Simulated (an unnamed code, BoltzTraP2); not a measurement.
# O: band edges, effective masses and transport

Aim: where do the bands of O have their extrema, how heavy are electrons and holes, and what Seebeck coefficient follows?

Method: DFT LDA, scalar-relativistic, plane waves, PAW, in the unnamed code.

**1. The structure**

It takes space group P2/c (No. 13, monoclinic). The conventional cell has a = 3.892 Å, b = 3.789 Å, c = 3.117 Å, α = 90.00°, β = 108.65°, γ = 90.00°. Nearest to O lie 1 O at 1.23 Å.

**2. A first look on a coarse mesh**

A coarse mesh with broad smearing shows cheaply whether there is a gap and how far the cell is from rest. The later settings follow from it.

input.yaml reads:

```yaml
crystal:
  lattice:
    - [3.892258, 0.0, 0.0]
    - [0.0, 3.789457, 0.0]
    - [-0.996656, 0.0, 2.953415]
  atoms:
    - { symbol: O, position: [0.332966, 0.694123, 0.681295] }
    - { symbol: O, position: [0.667034, 0.694123, 0.818705] }
    - { symbol: O, position: [0.667034, 0.305877, 0.318705] }
    - { symbol: O, position: [0.332966, 0.305877, 0.181295] }
kpoints:
  mp_grid: { grid: [6, 6, 6] }
hamiltonian:
  xc: lda
scf:
  occupations: { method: gaussian, width: 0.1 }
output:
  forces: true
  stress: true
  eigenvalues: true
```

Launch:

```sh
$ dft run input.yaml --threads 2 --pin off --max-ram 5120MiB --backend cpu --events-out ev --progress --plain --runs-dir out
```

Numbers of over 12 decimals in the logs are rounded to 6 here.

What it wrote:

```text
Engine: dft, aarch64-unknown-linux-gnu
Pseudopotentials: kind: paw
Pseudopotential: O, paw, valence charge 6, recommended cutoff 420 eV (normal), O.paw
Functional definition: SPW92
  exchange = slater_x
  correlation = pw_c
Crystal: 4 atoms, lattice volume = 43.562 Å³
Basis set: ecut = 420 eV, 857 PW (Γ)
Bands: 16, of which v1, the nominal top of the filled ones, is band 12 counted from 1 (11 counted from 0)
Symmetry: 4 space group operations
Space group: P2/c (ITA 13), of the structure as read, at distance tolerance 3.5e-5 Å
k-points: 80 of 216
Non-local potential: O, projectors of the file, l = 0: 2, l = 1: 2, l = 2: 1
PAW form: soft (Blöchl's): semilocal exchange-correlation on the pseudo side does not see the compensation charge
PAW frozen core: O, regenerated for the run's functional, and the local potential with it (the file was generated under x = pbe(κ = 0.804, μ = 0.219515), c = pbe(β = 0.066725))
PAW one-centre angular grid: O, 110 points (default); XC on 64 Gauss nodes
Initial density: superposition of atomic densities (neutral atoms: chi_scale 0, normalization atom), corrected by the library's trained network
Initial wavefunctions: pseudopotential atomic-orbital guess
Functional: x = slater, c = lda
SCF iter   1: F=—  HF=-2210.758027 eV  |F-HF|=—  |Δ(HF+E_count)|=         —  Δρ=2.50e-2  dr2=1.36e-1  ethr=1.77e-3  ⟨swp⟩=4.9  Hψ=5742  notcnv=0
preconditioner: auto → none  [insulator: Δε(μ)=0.437 eV  Ē_g=15.347 eV  σ=0.100 eV  W_gap=1.00  n_scr=12 (ndim 8)  ℏωp=27.6 eV  f_vac=0.074  D(μ)=0.00/eV (n_scr^D=0)  ε∞_Penn≈4.2]
SCF iter   2: F=—  HF=-2210.709834 eV  |F-HF|=—  |Δ(HF+E_count)|=   4.82e-2  Δρ=6.54e-3  dr2=6.22e-3  ethr=5.66e-4  ⟨swp⟩=2.6  Hψ=3059  notcnv=0
SCF iter   3: F=—  HF=-2210.708288 eV  |F-HF|=—  |Δ(HF+E_count)|=   1.55e-3  Δρ=2.24e-3  dr2=6.42e-4  ethr=2.59e-5  ⟨swp⟩=2.0  Hψ=2047  notcnv=0
SCF iter   4: F=—  HF=-2210.708194 eV  |F-HF|=—  |Δ(HF+E_count)|=   9.41e-5  Δρ=2.35e-4  dr2=7.21e-6  ethr=2.68e-6  ⟨swp⟩=2.0  Hψ=2181  notcnv=0
SCF iter   5: F=—  HF=-2210.708196 eV  |F-HF|=—  |Δ(HF+E_count)|=   1.44e-6  Δρ=4.28e-5  dr2=2.42e-7  ethr=3.01e-8  ⟨swp⟩=2.0  Hψ=2004  notcnv=0
SCF iter   6: F=-2210.708196 eV  HF=-2210.708196 eV  |F-HF|=4.38e-10  |Δ(HF+E_count)|=   5.42e-8  Δρ=3.90e-6  dr2=2.23e-9  ethr=4.17e-10  ⟨swp⟩=4.0  Hψ=4207  notcnv=0
SCF 1 converged in 6 iterations: F = -2210.708196 eV  dr2 = 2.23e-9
  greatest PAW one-centre occupation: 0.882 electrons in one spin orbital (limit 2), on the O atom at site 3 (counted from 0), in its partial waves of l = 0
SCF converged after 6 iterations
Free energy (F): -2210.708196 eV
Harris-Foulkes:  -2210.708196 eV  (|F-HF|=4.38e-10)
Internal energy: -2210.708189 eV  (E = F + TS)
E sigma→0 (E₀):  -2210.708193 eV
Entropy (-TS):   -0.000007 eV (-0.002 meV/atom)
Fermi energy:    2.357953 eV
--- Per-component energies (eV) ---
  E_band       = -186.666960
  E_kinetic    = 678.939902
  E_local      = -1704.051923  (includes V_loc(G=0)·N_el)
  E_nonlocal   = 199.998576
  E_hartree    = 570.741217
  E_xc         = -281.918934
  E_vxc        = -362.251301  (∫ρ·V_xc dr)
  E_paw        = -582.874540  (= ΣΔE_a)
  E_vpaw       = -140.793830  (= ΣTr[D̂ρ^β])
  E_aug_tail   = 0.009189  (compensation charges beyond the density's cutoff)
  E_ewald      = -1091.939362
  E_core_change = 0.387686  (= ΣΔE_core)
  E_smearing   = -0.000007  (= −TS)
  E_closure    = 0.000000  (closes the sum)
  Σ components = -2210.708196   (vs F -2210.708196, Δ=0.00e0)
--- Forces (eV/Å), atoms counted from 1 ---
  atom   1  O      2.19396328    -0.35921582     0.85850830
  atom   2  O     -2.19396328    -0.35921582    -0.85850830
  atom   3  O     -2.19396328     0.35921582    -0.85850830
  atom   4  O      2.19396328     0.35921582     0.85850830
  max |Σ_I F_I| component: 1.11e-16 eV/Å
--- Stress (GPa, compression-positive) ---
      -18.379143       0.000000      -5.692491
        0.000000      -3.732131      -0.000000
       -5.692491      -0.000000      -8.057379
  P = ⅓ Tr σ = -10.0562 GPa (-100.562 kbar)
--- Band table (eV; the first three rows and the last of 80) ---
  k-point 0: bands = [... 8 lower, -2.3006, -2.2389, 1.2610, 1.4775, 3.7734, 3.8407, 11.3880, 12.5771]
  k-point 1: bands = [... 8 lower, -2.4918, -2.3019, 1.1964, 1.4874, 3.6920, 3.7718, 11.6800, 12.4686]
  k-point 2: bands = [... 8 lower, -2.8843, -2.5003, 1.1695, 1.4518, 3.4669, 3.6662, 11.6456, 11.9484]
  k-point 79: bands = [... 8 lower, -1.8549, -1.8549, 0.3806, 0.3806, 4.2409, 4.2409, 11.2099, 11.2099]
```

The job ended after 1.1 s (2 threads of Arm Neoverse V2, shared host; peak memory 0.3 GiB).

Reading the cycles: dr2 is the Hartree energy of the density residual (eV), the measure of convergence; HF is the Harris–Foulkes estimate of the energy, which meets the free energy F at convergence.

A gap read on the k-mesh alone can miss the band edges.

This step gave:

```yaml
free_energy: -2210.7082 eV
pressure: -10.06 GPa
energy_per_atom: -552.6770 eV
volume_per_atom: 10.89 Å³
vbm_k: 0, -0.5, 0
cbm_k: -0.5, -0.5, 0
gap_on_the_ground_state_mesh: 0.4250 eV
direct_gap_on_the_ground_state_mesh: 0.5997 eV
```

Force by atom:

```csv
atom,x (eV/Å),y (eV/Å),z (eV/Å),size
O1,2.19,-0.36,0.86,2.38
O2,-2.19,-0.36,-0.86,2.38
O3,-2.19,0.36,-0.86,2.38
O4,2.19,0.36,0.86,2.38
```

The cell starts stretched (-10.1 GPa), and the mesh shows a gap of 0.42 eV.

**3. Rough relaxation**

The start is far from rest, so a rough relaxation on the coarse mesh comes first.

Edit input.yaml of step 2 so:

```diff
@@ -20 +20,6 @@
   eigenvalues: true
+relax:
+  adjacent_minimum: "off"
+  f_tol: 0.05
+  max_steps: 80
+  cell: { stress_tol: 0.5 }
```

What it wrote:

```text
[...]
Crystal: 4 atoms, lattice volume = 43.562 Å³
Basis set: ecut = 420 eV, 857 PW (Γ)
Bands: 16, of which v1, the nominal top of the filled ones, is band 12 counted from 1 (11 counted from 0)
Symmetry: 4 space group operations
[...]
k-points: 80 of 216
[...]
SCF iter   1: F=—  HF=-2210.758027 eV  |F-HF|=—  |Δ(HF+E_count)|=         —  Δρ=2.50e-2  dr2=1.36e-1  ethr=1.77e-3  ⟨swp⟩=4.9  Hψ=5742  notcnv=0
[...]
SCF iter   6: F=-2210.708196 eV  HF=-2210.708196 eV  |F-HF|=4.37e-10  |Δ(HF+E_count)|=   5.41e-8  Δρ=3.90e-6  dr2=2.23e-9  ethr=4.17e-10  ⟨swp⟩=4.0  Hψ=4209  notcnv=0
SCF 1 converged in 6 iterations: F = -2210.708196 eV  dr2 = 2.23e-9
[...]
relax step   1: F+E_penalty+E_count = -2210.70819580 eV  Δ(F+E_penalty+E_count) = +0.000e0 eV  max|allowed force component| = 2.194e0 eV/Å  Δτ_max = 0.0000 Å  P = -10.056 GPa  Ω = 43.562 Å³  (6 SCF iters, dr2 threshold 1.00e-7 eV, accepted)
Crystal: 4 atoms, lattice volume = 42.838 Å³
Basis set: ecut = 420 eV, 831 PW (Γ)
[...]
iter 1 solved again at ethr=8.95e-5 eV; its pass at ethr=3.10e-3 eV (dr2=2.15e-2 eV) is discarded
[...]
SCF iter   5: F=-2210.835333 eV  HF=-2210.835333 eV  |F-HF|=3.71e-9  |Δ(HF+E_count)|=   5.29e-7  Δρ=1.80e-5  dr2=4.25e-8  ethr=1.67e-9  ⟨swp⟩=5.5  Hψ=5878  notcnv=0
SCF 2 converged in 5 iterations: F = -2210.835333 eV  dr2 = 4.25e-8
[...]
relax step   2: F+E_penalty+E_count = -2210.83533298 eV  Δ(F+E_penalty+E_count) = -1.271e-1 eV  max|allowed force component| = 8.827e-1 eV/Å  Δτ_max = 0.0256 Å  P = -3.331 GPa  Ω = 42.838 Å³  energy of the carried Pulay correction = +7.729e-3 eV  (5 SCF iters, dr2 threshold 4.00e-7 eV, accepted)
Crystal: 4 atoms, lattice volume = 42.827 Å³
Basis set: ecut = 420 eV, 835 PW (Γ)
[...]
SCF iter   5: F=-2210.842285 eV  HF=-2210.842285 eV  |F-HF|=2.07e-8  |Δ(HF+E_count)|=   4.03e-7  Δρ=1.75e-5  dr2=5.56e-8  ethr=1.67e-9  ⟨swp⟩=5.8  Hψ=6061  notcnv=0
SCF 3 converged in 5 iterations: F = -2210.842285 eV  dr2 = 5.56e-8
[...]
relax step   3: F+E_penalty+E_count = -2210.84228525 eV  Δ(F+E_penalty+E_count) = -6.952e-3 eV  max|allowed force component| = 6.314e-1 eV/Å  Δτ_max = 0.0390 Å  P = +2.585 GPa  Ω = 42.827 Å³  energy of the carried Pulay correction = +7.848e-3 eV  (5 SCF iters, dr2 threshold 4.00e-7 eV, accepted)
[...]
relax step   4: F+E_penalty+E_count = -2210.85672331 eV  Δ(F+E_penalty+E_count) = -1.444e-2 eV  max|allowed force component| = 7.079e-3 eV/Å  Δτ_max = 0.0175 Å  P = -0.046 GPa  Ω = 42.943 Å³  energy of the carried Pulay correction = +6.597e-3 eV  (4 SCF iters, dr2 threshold 4.00e-7 eV, accepted)
[...]
relax step   5: F+E_penalty+E_count = -2210.85259966 eV  Δ(F+E_penalty+E_count) = +4.124e-3 eV  max|allowed force component| = 9.490e-3 eV/Å  Δτ_max = 0.0000 Å  P = -0.268 GPa  Ω = 42.943 Å³  stress off target by 8.87e-1 GPa  SCF on the basis re-selected at this cell (its energy is not comparable with the rows above)  (4 SCF iters)
[...]
relax step   6: F+E_penalty+E_count = -2210.85537304 eV  Δ(F+E_penalty+E_count) = -2.773e-3 eV  max|allowed force component| = 3.502e-2 eV/Å  Δτ_max = 0.0035 Å  P = +0.084 GPa  Ω = 42.816 Å³  energy of the carried Pulay correction = +1.055e-3 eV  (4 SCF iters, dr2 threshold 4.00e-7 eV, accepted)
[...]
SCF iter   3: F=-2210.854722 eV  HF=-2210.854722 eV  |F-HF|=6.42e-10  |Δ(HF+E_count)|=   4.29e-7  Δρ=3.95e-6  dr2=1.88e-9  ethr=1.67e-11  ⟨swp⟩=4.0  Hψ=5284  notcnv=0
SCF 7 converged in 3 iterations: F = -2210.854722 eV  dr2 = 1.88e-9
relax step   7: F+E_penalty+E_count = -2210.85472195 eV  Δ(F+E_penalty+E_count) = +6.511e-4 eV  max|allowed force component| = 3.488e-2 eV/Å  Δτ_max = 0.0000 Å  P = +0.052 GPa  Ω = 42.816 Å³  stress off target by 3.97e-1 GPa  SCF on the basis re-selected at this cell (its energy is not comparable with the rows above)  (3 SCF iters)
[...]
SCF converged after 3 iterations
Free energy (F): -2210.854722 eV
[...]
Internal energy: -2210.854722 eV  (E = F + TS)
E sigma→0 (E₀):  -2210.854722 eV
Fermi energy:    2.821318 eV
[...]
--- Forces (eV/Å), atoms counted from 1 ---
  atom   1  O     -0.03487524     0.00336089    -0.02159017
  atom   2  O      0.03487524     0.00336089     0.02159017
  atom   3  O      0.03487524    -0.00336089     0.02159017
  atom   4  O     -0.03487524    -0.00336089    -0.02159017
  max |Σ_I F_I| component: 6.94e-18 eV/Å
--- Stress (GPa, compression-positive) ---
        0.167222       0.000000       0.079455
        0.000000       0.373692      -0.000000
        0.079442      -0.000000      -0.386317
  P = ⅓ Tr σ = 0.0515 GPa (0.515 kbar)
--- Band table (eV; the first three rows and the last of 80) ---
  k-point 0: bands = [... 8 lower, -2.2618, -2.2291, 1.7028, 1.7170, 4.3834, 4.4797, 11.5269, 13.9111]
  k-point 1: bands = [... 8 lower, -2.5241, -2.1726, 1.5188, 1.7033, 4.2968, 4.4509, 11.9502, 13.7263]
  k-point 2: bands = [... 8 lower, -2.8685, -2.3280, 1.3078, 1.6146, 4.0552, 4.3889, 12.3554, 13.2003]
  k-point 79: bands = [... 8 lower, -1.8562, -1.8562, 0.6010, 0.6010, 4.8583, 4.8583, 12.4172, 12.4172]
--- Relaxed structure (5 steps of the walk, 5 accepted, 2 SCFs on fresh bases) ---
  F+E_penalty+E_count = -2210.85472195 eV   max|allowed force component| = 3.488e-2 eV/Å   (the final SCF, on the basis selected at the relaxed cell)
  cell:  # Å, volume = 42.8162 Å³
    - [3.956178, 0, 0.040345]
    - [0, 3.846966, 0]
    - [-0.982410, 0, 2.803268]
  atoms:
    - { symbol: O, position: [0.340418, 0.686927, 0.681867] }
    - { symbol: O, position: [0.659582, 0.686927, 0.818133] }
    - { symbol: O, position: [0.659582, 0.313073, 0.318133] }
    - { symbol: O, position: [0.340418, 0.313073, 0.181867] }
```

Wall time 8.4 s (2 threads); peak memory 0.32 GiB; 16 s of CPU time.

Relaxation path:

```
step  energy less that of the first step (eV)  largest force component (eV/Å)  pressure (GPa)  volume (Å³)
   1                                   0.0000                          2.1940          -10.06        43.56
   2                                  -0.1271                          0.8827           -3.33        42.84
   3                                  -0.1341                          0.6314            2.59        42.83
   4                                  -0.1485                          0.0071           -0.05        42.94
  5*                                  -0.1444                          0.0095           -0.27        42.94
   6                                  -0.1472                          0.0350            0.08        42.82
  7*                                  -0.1465                          0.0349            0.05        42.82
```

Relaxation steps marked * repeat the geometry before them on a plane-wave basis chosen anew for their cell, so energy and pressure can jump there.

Forces are held to the 4 operations that the run works with; a distortion that breaks them can't arise in this run.

| cell as run | before | after | change |
| --- | --- | --- | --- |
| a (Å) | 3.892 | 3.956 | +1.6 % |
| b (Å) | 3.789 | 3.847 | +1.5 % |
| c (Å) | 3.117 | 2.970 | -4.7 % |
| β (°) | 108.65 | 108.73 | +0.1 % |
| volume (Å³/atom) | 10.89 | 10.70 | -1.7 % |

The atoms that moved most (Å, as changes of fractional coordinates times the final cell):

```
atom      dx      dy      dz  length
  O3  -0.029   0.028  -0.002   0.040
  O4   0.029   0.028   0.002   0.040
  O1   0.029  -0.028   0.002   0.040
  O2  -0.029  -0.028  -0.002   0.040
```

Numbers from this step:

* free energy: -2210.8547 eV
* pressure: 0.05153 GPa
* energy per atom: -552.7137 eV
* volume per atom: 10.70 Å³
* gap on the ground-state mesh: 0.7639 eV
* direct gap on the ground-state mesh: 0.9074 eV

The relaxation ends with a largest force component of 0.035 eV/Å and a pressure of 0.05 GPa.

(Part 1 of 5 ends here.)

[Launcher and loader lines and one remark on files are left out of these logs.]

[Logs are printed without paths, hosts, clocks, repeated set-up lines and the standing remarks that a program may print on its own settings, such as how far it seeks lower states.]

[Hosts, paths, dates, database ids (printed as entryN), source tags and the programs' standing remarks are cut or masked in the printed files.]
